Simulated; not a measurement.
# Charge state −1 of V_Al-O_N in AlN (P6_3mc), part 2 of 2

How does the lattice of AlN (P6_3mc) respond to V_Al-O_N at charge −1, and which states lie at the filling edge? The model is a cell of 96 host atoms with 1 site emptied and 1 O put on a site of the host.

Plane-wave PAW DFT, PBE; relaxation and single points of a defect supercell at fixed charge in a uniform background.

So far: The starting structure; Relaxation, PBE.

### 3. Levels and charges at this geometry

Level of this step: plane-wave PAW DFT, PBE; single point of a charged defect supercell on the structure relaxed with PBE.

This run also reports how far each state near the gap is spread, and the spin density at the nuclei.

qm1_M1.point/input.yaml reads:

```yaml
crystal:
  checkpoint: "../qm1_M1.relax_smeared.run"
  host: checkpoint
total_charge: -1
basis:
  ecutwfc: 500
  xc_grid: 2
hamiltonian:
  xc: pbe
kpoints:
  mp_grid: { grid: [1, 1, 1] }
magnetization:
  spin_polarized: true
  initial_magnetization: 1
  spin_locking: { lock_magnetization: hard }
scf:
  occupations: { method: fermi_dirac, width: 0.01 }
  max_iter: 80
output:
  forces: true
  eigenvalues: true
  charged_corrections:
    epsilon: [4.48, 4.48, 4.7]
    static_epsilon: [8.29, 8.29, 9.84]
    defect_position: [0.666667, 0.666667, 0.4985]
  eigenstates: { localisation: true }
  populations: true
  efg: {}
  band_densities: [{ bands: [v1, v1] }, { bands: [c1, c1] }]
  write_density: true
  write_potential: true
  volumetric_format: npy
checkpoint:
  read: "../qm1_M1.relax_smeared.run"
  write: "../qm1_M1.point.run"
  compress: false
  write_wavefunctions: false
  write_every: 100000
```

The run is started by

```sh
> dft run input.yaml --threads 4 --pin off --max-ram 7536MiB --backend cpu --events-out ev --progress --plain --runs-dir out
```

Numbers of over 12 decimals in the logs are rounded to 6 here.

Log:

```text
[...]
crystal.checkpoint: the structure is that of <dir>, a `relax` run, at its step 9: its result, under pbe at a charge of -1 e; 95 atoms read, 0 with a starting moment; crystal.structure_sha256 for this input is
[...]
Crystal: 95 atoms, lattice volume = 1021.933 Å³
Basis set: ecut = 500 eV, 25969 PW (Γ), exchange–correlation on 160×160×150 points (8 copies of the dense FFT grid, shifted against one another)
Bands: 287, of which v1, the nominal top of the filled ones, is band 192 counted from 1 (191 counted from 0)
Symmetry: 1 space group operations
[...]
k-points: 1
[...]
Stability of the state it starts from, as read at its close in the collinear treatment: not read negative (Ritz values of 1 − χ₀K, real part plus size of imaginary part, from 0.87 to 1.2, by its mixing steps under no symmetry); [...]
Starting moments: Σ|m| = 1 μB on 95 of 95 sites; this step starts from the density that it was given
[...]
SCF iter   1: F=—  HF=-43995.540473 eV  |F-HF|=—  |Δ(HF+E_count)|=         —  Δρ=1.55e-7 (↑6.22e-8 ↓1.55e-7)  dr2=1.12e-9  dr2_m=5.17e-11  M=1.000 μB ∫|m|=1.083 μB  β_m=0.30  ethr=1.00e-12  ⟨swp⟩=3.0  Hψ=1340  notcnv=0
[...]
spin=Collinear: Kerker preconditioning applied to the charge; magnetization (m = ρ↑ − ρ↓) channel mixes plain (no charge-response kernel on spin).
SCF iter   2: F=-43995.540473 eV  HF=-43995.540473 eV  |F-HF|=2.72e-9  |Δ(HF+E_count)|=  1.46e-11  Δρ=4.20e-7 (↑6.01e-8 ↓4.20e-7)  dr2=3.53e-9  dr2_m=3.78e-10  M=1.000 μB ∫|m|=1.083 μB  ethr=1.00e-12  ⟨swp⟩=5.0  Hψ=1909  notcnv=0
SCF 1 converged in 2 iterations: F = -43995.540473 eV  dr2 = 3.53e-9
[...]
SCF converged after 2 iterations
[...]
Magnetization: 1.0000 μB (192.0000 up, 191.0000 down)
Absolute magnetization: 1.0851 μB (∫|ρ↑−ρ↓|, with the PAW one-centre terms)
[...]
Per-site moments (μB) at R_I (Å): [(-2.686829196230045e-5, 0.783119), (-5.311214070526017e-6, 0.783154), (1.6199996683349776e-5, 0.780707), [... 92 left out ...]
Free energy (F): -43995.540473 eV
[...]
Internal energy: -43995.526987 eV  (E = F + TS)
E sigma→0 (E₀):  -43995.533730 eV
Entropy (-TS):   -0.013486 eV (-0.142 meV/atom)
Fermi energy:    7.783612 (↑ 9.056148, ↓ 7.783612) eV
[...]
--- Forces (eV/Å), atoms counted from 1 ---
  atom   1  Al     0.00027094     0.00009866     0.00077786
  atom   2  Al    -0.00019442     0.00030585     0.00050292
  [... 70 atoms left out ...]
  atom  73  Al    -0.00133750    -0.00054037     0.00140393
  atom  74  Al    -0.00074076    -0.00007369    -0.00204702
  atom  75  Al    -0.00072043     0.00070284     0.00146479
  [... 5 atoms left out ...]
  atom  81  O      0.00143552     0.00075639    -0.00067765
  atom  82  N     -0.00100799    -0.00047707     0.00089057
  atom  83  N     -0.00081107    -0.00030648    -0.00011510
  atom  84  Al    -0.00365953    -0.00217175    -0.00009774
  atom  85  Al     0.00262797    -0.00103065     0.00090179
  atom  86  Al     0.00044855     0.00347543     0.00053277
  [... 4 atoms left out ...]
  atom  91  N      0.00259808     0.00044206    -0.00605659
  [... 4 atoms left out ...]
  max |Σ_I F_I| component: 2.46e-5 eV/Å
--- PAW observables at the nuclei: V_zz in 10²¹ V/m², potentials from the cell's mean, atoms counted from 1 ---
  [... 144 lines on atoms farther from the defect left out ...]
  atom  73  Al V_zz =    +2.476182   η = 0.3724   by run symmetry: allowed
            electrostatic potential = -1230.301928 V   contact ρ = 10081.312859 e/Å³   contact ρ_s (e/Å³): all electrons +0.000048, valence +0.000054
  atom  74  Al V_zz =    -1.425169   η = 0.2312   by run symmetry: allowed
[...]
atom  75  Al V_zz =    -1.417478   η = 0.2313   by run symmetry: allowed
[...]
atom  81  O  V_zz =    -6.118098   η = 0.0305   by run symmetry: allowed
[...]
atom  82  N  V_zz =    +2.641425   η = 0.2000   by run symmetry: allowed
[...]
atom  83  N  V_zz =    +2.679014   η = 0.1971   by run symmetry: allowed
[...]
atom  84  Al V_zz =    -2.147937   η = 0.2303   by run symmetry: allowed
[...]
atom  85  Al V_zz =    -2.195702   η = 0.6042   by run symmetry: allowed
[...]
atom  86  Al V_zz =    -2.196733   η = 0.6026   by run symmetry: allowed
[...]
atom  91  N  V_zz =    +1.433479   η = 0.0266   by run symmetry: allowed
[...]
F Makov-Payne    = n/a  (the rows are of the electrons' constant alone; dft place-levels tells what screens the charge)
[...]
--- Band table (eV) ---
[...]
--- Löwdin populations: 95 sites ---
  site symbol       q [e]    m [muB]
     0     Al      1.9146    -0.0007
     1     Al      1.9151    -0.0006
  [... 70 atoms left out ...]
    72     Al      1.8469    -0.0004
    73     Al      1.9164    -0.0039
    74     Al      1.9164    -0.0039
  [... 5 atoms left out ...]
    80      O      6.8091    -0.0000
    81      N      5.9404     0.3226
    82      N      5.9392     0.3254
    83     Al      1.9157    -0.0027
    84     Al      1.9094    -0.0047
    85     Al      1.9094    -0.0048
  [... 4 atoms left out ...]
    90      N      5.9807     0.2187
  [... 4 atoms left out ...]
  spilling = 0.008139 (of n_electrons = 383.000000)
--- Band densities, each state counted as filled ---
  window                                       electrons  max residual (eV)  cut levels
  bands: [v1, v1]                    1.000000 + 1.000000             5.0e-9           0
  bands: [c1, c1]                    1.000000 + 1.000000             8.7e-7           0
```

Wall time 13 s (4 threads of Intel Xeon 6975P-C (Granite Rapids), shared host); peak memory 2.3 GiB.

States next to the filling edge at the first k-point, on the run's own zero (eigenstates.tsv). The participation number counts the atoms that a state is spread over, of 95; bands count from 0.

| spin | band | energy (eV) | occupation | participation | largest share on | share |
| --- | --- | --- | --- | --- | --- | --- |
| down | 186 | 6.517 | 1.00 | 48.5 | N91 | 0.06 |
| down | 187 | 6.554 | 1.00 | 50.1 | N82 | 0.05 |
| down | 188 | 6.687 | 1.00 | 52.6 | N82 | 0.04 |
| down | 189 | 7.129 | 1.00 | 8.3 | N91 | 0.20 |
| down | 190 | 7.780 | 0.60 | 4.5 | N91 | 0.43 |
| down | 191 | 7.787 | 0.40 | 3.9 | N83 | 0.36 |
| down | 192 | 10.791 | 0.00 | 92.7 | O81 | 0.02 |
| down | 193 | 11.830 | 0.00 | 79.5 | Al5 | 0.02 |
| down | 194 | 11.855 | 0.00 | 82.6 | Al29 | 0.02 |
| down | 195 | 11.991 | 0.00 | 72.8 | Al1 | 0.02 |
| down | 196 | 12.030 | 0.00 | 71.3 | Al3 | 0.02 |
| up | 186 | 6.491 | 1.00 | 51.3 | N91 | 0.05 |
| up | 187 | 6.508 | 1.00 | 46.6 | N83 | 0.06 |
| up | 188 | 6.655 | 1.00 | 51.6 | N91 | 0.05 |
| up | 189 | 6.736 | 1.00 | 10.7 | N83 | 0.20 |
| up | 190 | 7.174 | 1.00 | 4.4 | N82 | 0.33 |
| up | 191 | 7.330 | 1.00 | 3.9 | N91 | 0.48 |
| up | 192 | 10.783 | 0.00 | 92.8 | O81 | 0.02 |
| up | 193 | 11.829 | 0.00 | 79.4 | Al5 | 0.02 |
| up | 194 | 11.853 | 0.00 | 82.6 | Al29 | 0.02 |
| up | 195 | 11.988 | 0.00 | 72.9 | Al1 | 0.02 |
| up | 196 | 12.024 | 0.00 | 71.6 | Al3 | 0.02 |

Valence electrons by atom (Löwdin), nearest atoms first, with the excess over far atoms of the same element, which can also hold differences between inequivalent host sites (the log counts sites from 0):

| atom | distance from the centre (Å) | electrons | excess |
| --- | --- | --- | --- |
| N83 | 2.10 | 5.939 | -0.092 |
| N82 | 2.11 | 5.940 | -0.090 |
| N91 | 2.16 | 5.981 | -0.050 |
| O81 | 2.19 | 6.809 | - |
| Al86 | 3.07 | 1.909 | -0.007 |
| Al75 | 3.07 | 1.916 | 0.000 |
| Al85 | 3.08 | 1.909 | -0.007 |
| Al74 | 3.08 | 1.916 | 0.000 |

The largest moments in the atoms' spheres: N83 0.21, N82 0.21, N91 0.14, N10 0.02, N58 0.02, N11 0.01 μB.

Isotropic hyperfine couplings from the contact spin densities (Fermi contact term with core polarisation, no dipolar part), the largest:

| atom | isotope | distance from the centre (Å) | contact spin density (e/Å³) | A (MHz) |
| --- | --- | --- | --- | --- |
| N83 | 14N | 2.10 | 0.252 | 12.0 |
| N82 | 14N | 2.11 | 0.250 | 11.9 |
| Al28 | 27Al | 3.12 | -0.0629 | -10.9 |
| Al77 | 27Al | 3.12 | -0.0624 | -10.8 |
| Al75 | 27Al | 3.07 | -0.0477 | -8.2 |
| Al74 | 27Al | 3.08 | -0.0473 | -8.2 |
| Al54 | 27Al | 3.11 | -0.0445 | -7.7 |
| Al52 | 27Al | 3.12 | -0.0439 | -7.6 |
| Al84 | 27Al | 3.09 | -0.0396 | -6.8 |
| Al86 | 27Al | 3.07 | -0.0394 | -6.8 |

Spin density in the ac plane at fractional y = 0.667, through the centre, with atoms of Al and N and O within 0.45 Å of it.

Ten even steps from '0' (0.00 e/Å³) to '9' (0.27 e/Å³), each cell a mean:
```
000000000000000000000000000000
000000000000000000000000000000
000000000000000000000000000000
000000000000000000000000000000
000000000000000000011100000000
000000000000000000146200000000
000000000000000000025100000000
000000000000000000169300000000
000000000000000000023100000000
000000000000000000000000000000
000000000000000000000000000000
000000000000000000000000000000
000000000000000000000000000000
000000000000000000000000000000
000000000000000000000000000000
000000000000000000000000000000
000000000000000000000000000000
000000000000000000000000000000
000000000000000000000000000000
000000000000000000000000000000
000000000000000000000000000000
000000000000000000000000000000
000000000000000000000000000000
000000000000000000000000000000
```
Columns run along a (10.8 Å), rows up along c (10.0 Å). Atoms in or near the plane, at fractional coordinates: Al at (0.00, 0.25), Al at (0.17, 0.50), N at (0.17, 0.19), N at (0.00, 0.44), Al at (0.00, 0.75), Al at (0.17, 0.00), N at (0.17, 0.69), N at (0.00, 0.94), Al at (0.50, 0.25), N at (0.67, 0.19), O at (0.48, 0.43), Al at (0.50, 0.75), Al at (0.67, 0.99), N at (0.67, 0.71) and more.

Valence density in the ac plane at fractional y = 0.667, through the centre, with atoms of Al and N and O within 0.45 Å of it. It is the smooth field of the valence electrons, not physical close to the nuclei.

Ten steps, logarithmic in the rise over the least value, from '0' (0.0 e/Å³) to '9' (6.8 e/Å³), each cell a mean:
```
875311122112468875311122112367
875321221112468875321221112468
764321111101356764222211101357
543211111001234443222211001234
222233221001122223344431101122
113456532111211124577642111211
124678753111221124688753111221
124688753111222124678742111222
123567642101111112345431001111
112345431000111101122110000111
332222221001122110000000001123
654211121111345431000000001245
875311122112578752000000012367
875321221113699963000000001368
764321111112578752000000001356
543211111001345532111100001234
222233221001222222222221001122
113456532111211113455532111211
124678753111221124678753111221
124688753111222124688752111222
123577642101111123577642101111
112345431000111112345431000111
322222221001123332222221001123
554211121111345654211121111245
```
Columns run along a (10.8 Å), rows up along c (10.0 Å). Atoms in or near the plane, at fractional coordinates: Al at (0.00, 0.25), Al at (0.17, 0.50), N at (0.17, 0.19), N at (0.00, 0.44), Al at (0.00, 0.75), Al at (0.17, 0.00), N at (0.17, 0.69), N at (0.00, 0.94), Al at (0.50, 0.25), N at (0.67, 0.19), O at (0.48, 0.43), Al at (0.50, 0.75), Al at (0.67, 0.99), N at (0.67, 0.71) and more.

Electrostatic potential energy in the ac plane at fractional y = 0.667, through the centre, with atoms of Al and N and O within 0.45 Å of it. With pseudopotentials it is smooth inside the atoms' cores, unlike the true potential.

Values in eV, 13 rows by 16 columns, each cell a mean:
```
-34  -3  -5  -5   6  10   9 -25 -34  -2  -4  -5   6  10   9 -22
-10   7   6   7  10  11  10  -3  -7   8   5   7  10  11  10  -3
 -5   2   9   9   9  10   6  -5  -4   2   3   7  10  10   5  -5
 -3  -3 -27 -15   9  10   5  -5  -3  -4 -35 -21  10  10   4  -5
  2   5 -20  -9  10  11  10   4   2   9  -2   4  12  12  10   3
 10   4  -4  -3   7  10   9  10  11  13  14  14  13  11  10  10
-16  -3  -1  -5   4  10   7  -9   2  14  14  14  14  11   9  -7
-29   2  -2   0   9  11   5 -33 -14  12  14  14  13  12  10 -17
 -2   6   9  10  10  10   8  -3  -3   7  12  12  11  11   8   0
 -1  -1  -4   1   9   9   3  -5  -2  -2  -3   3   9   9   3  -4
 -5   0 -36 -22  10  11   7  -4  -5  -2 -36 -21  10  11   7  -4
  8   7  -4   1   9  11  10   8   8   8  -3   2  10  11  10   9
  5  -1  -3  -5   4   9   9   6   5   0  -4  -5   5   9   9   7
```
Columns run along a (10.8 Å; values clipped at the 3rd and 97th percentile), rows up along c (10.0 Å). Atoms in or near the plane, at fractional coordinates: Al at (0.00, 0.25), Al at (0.17, 0.50), N at (0.17, 0.19), N at (0.00, 0.44), Al at (0.00, 0.75), Al at (0.17, 0.00), N at (0.17, 0.69), N at (0.00, 0.94), Al at (0.50, 0.25), N at (0.67, 0.19), O at (0.48, 0.43), Al at (0.50, 0.75), Al at (0.67, 0.99), N at (0.67, 0.71) and more.

From the caveats of place-levels on the PBE run of this state at the zone centre alone, each cut to its opening words:

- charge −1 (1 μB): it parts from the run at its places by a charge that spreads by about 2.2 Å along one vector (1.6 Å or more is wide), by the spins about the atoms, where the [...]
- charge −1 (1 μB): its only k-point is the zone centre, where a defect's energies can be off by tenths of an eV or more

### 4. Summary of results

| Quantity | Value |
| --- | --- |
| charge | −1 |
| total moment | 1.00 μB, locked in the input |
| energy gained in the first finished relaxation of this state as set up | 3.97 eV, from the randomly displaced start |
| largest displacement from the ideal sites | 0.29 Å |
| atoms nearest to the centre | N 2.10, N 2.11, N 2.16, O 2.19, Al 3.07, Al 3.07, Al 3.08, Al 3.08, Al 3.09, Al 3.11, Al 3.11, N 3.12, Al 3.12, Al 3.12 Å |
| states at the filling edge | filled in part |
| largest moment in an atom's sphere | 0.21 μB on N83; 1 other comes within a tenth of that |

What this shows: At charge −1 the cell relaxes by 3.97 eV from its start (a figure that depends in part on that start) in its first finished relaxation; after the last one (PBE) atoms stand up to 0.29 Å from the ideal sites. place-levels (PBE) holds charge −1 at 1 μB. The energy fell by 3.974 eV from the randomly displaced start; against the sites as typed, O81 ends farthest off, by 0.29 Å, once the mean shift is taken out. Against a neutral run at the same places, place-levels reads the difference in charge as wide (2.17 Å where it is widest against the cell, wide from 1.63 Å); the carrier so read can be that of either run. Under PBE at the zone centre alone, some levels at the filling edge are filled in part, under a smearing of 0.01 eV. What this leaves open: sampling at the zone centre alone can move energies of charged and open-shell states by tenths of an eV or more in cells of this size; PBE makes the gap too small and tends to spread out bound carriers.

[Logs are printed without paths, hosts, clocks, repeated set-up lines and the standing remarks that a program may print on its own settings, such as how far it seeks lower states.]

[Hosts, paths, dates, database ids (printed as entryN), source tags and the programs' standing remarks are cut or masked in the printed files.]

[A defect's name tells the site on which it was built; relaxed atoms can leave that site.]

[For some hosts the program warned that the k-mesh of the response run may be too coarse for force constants and the static dielectric constant; such warnings are not shown here.]
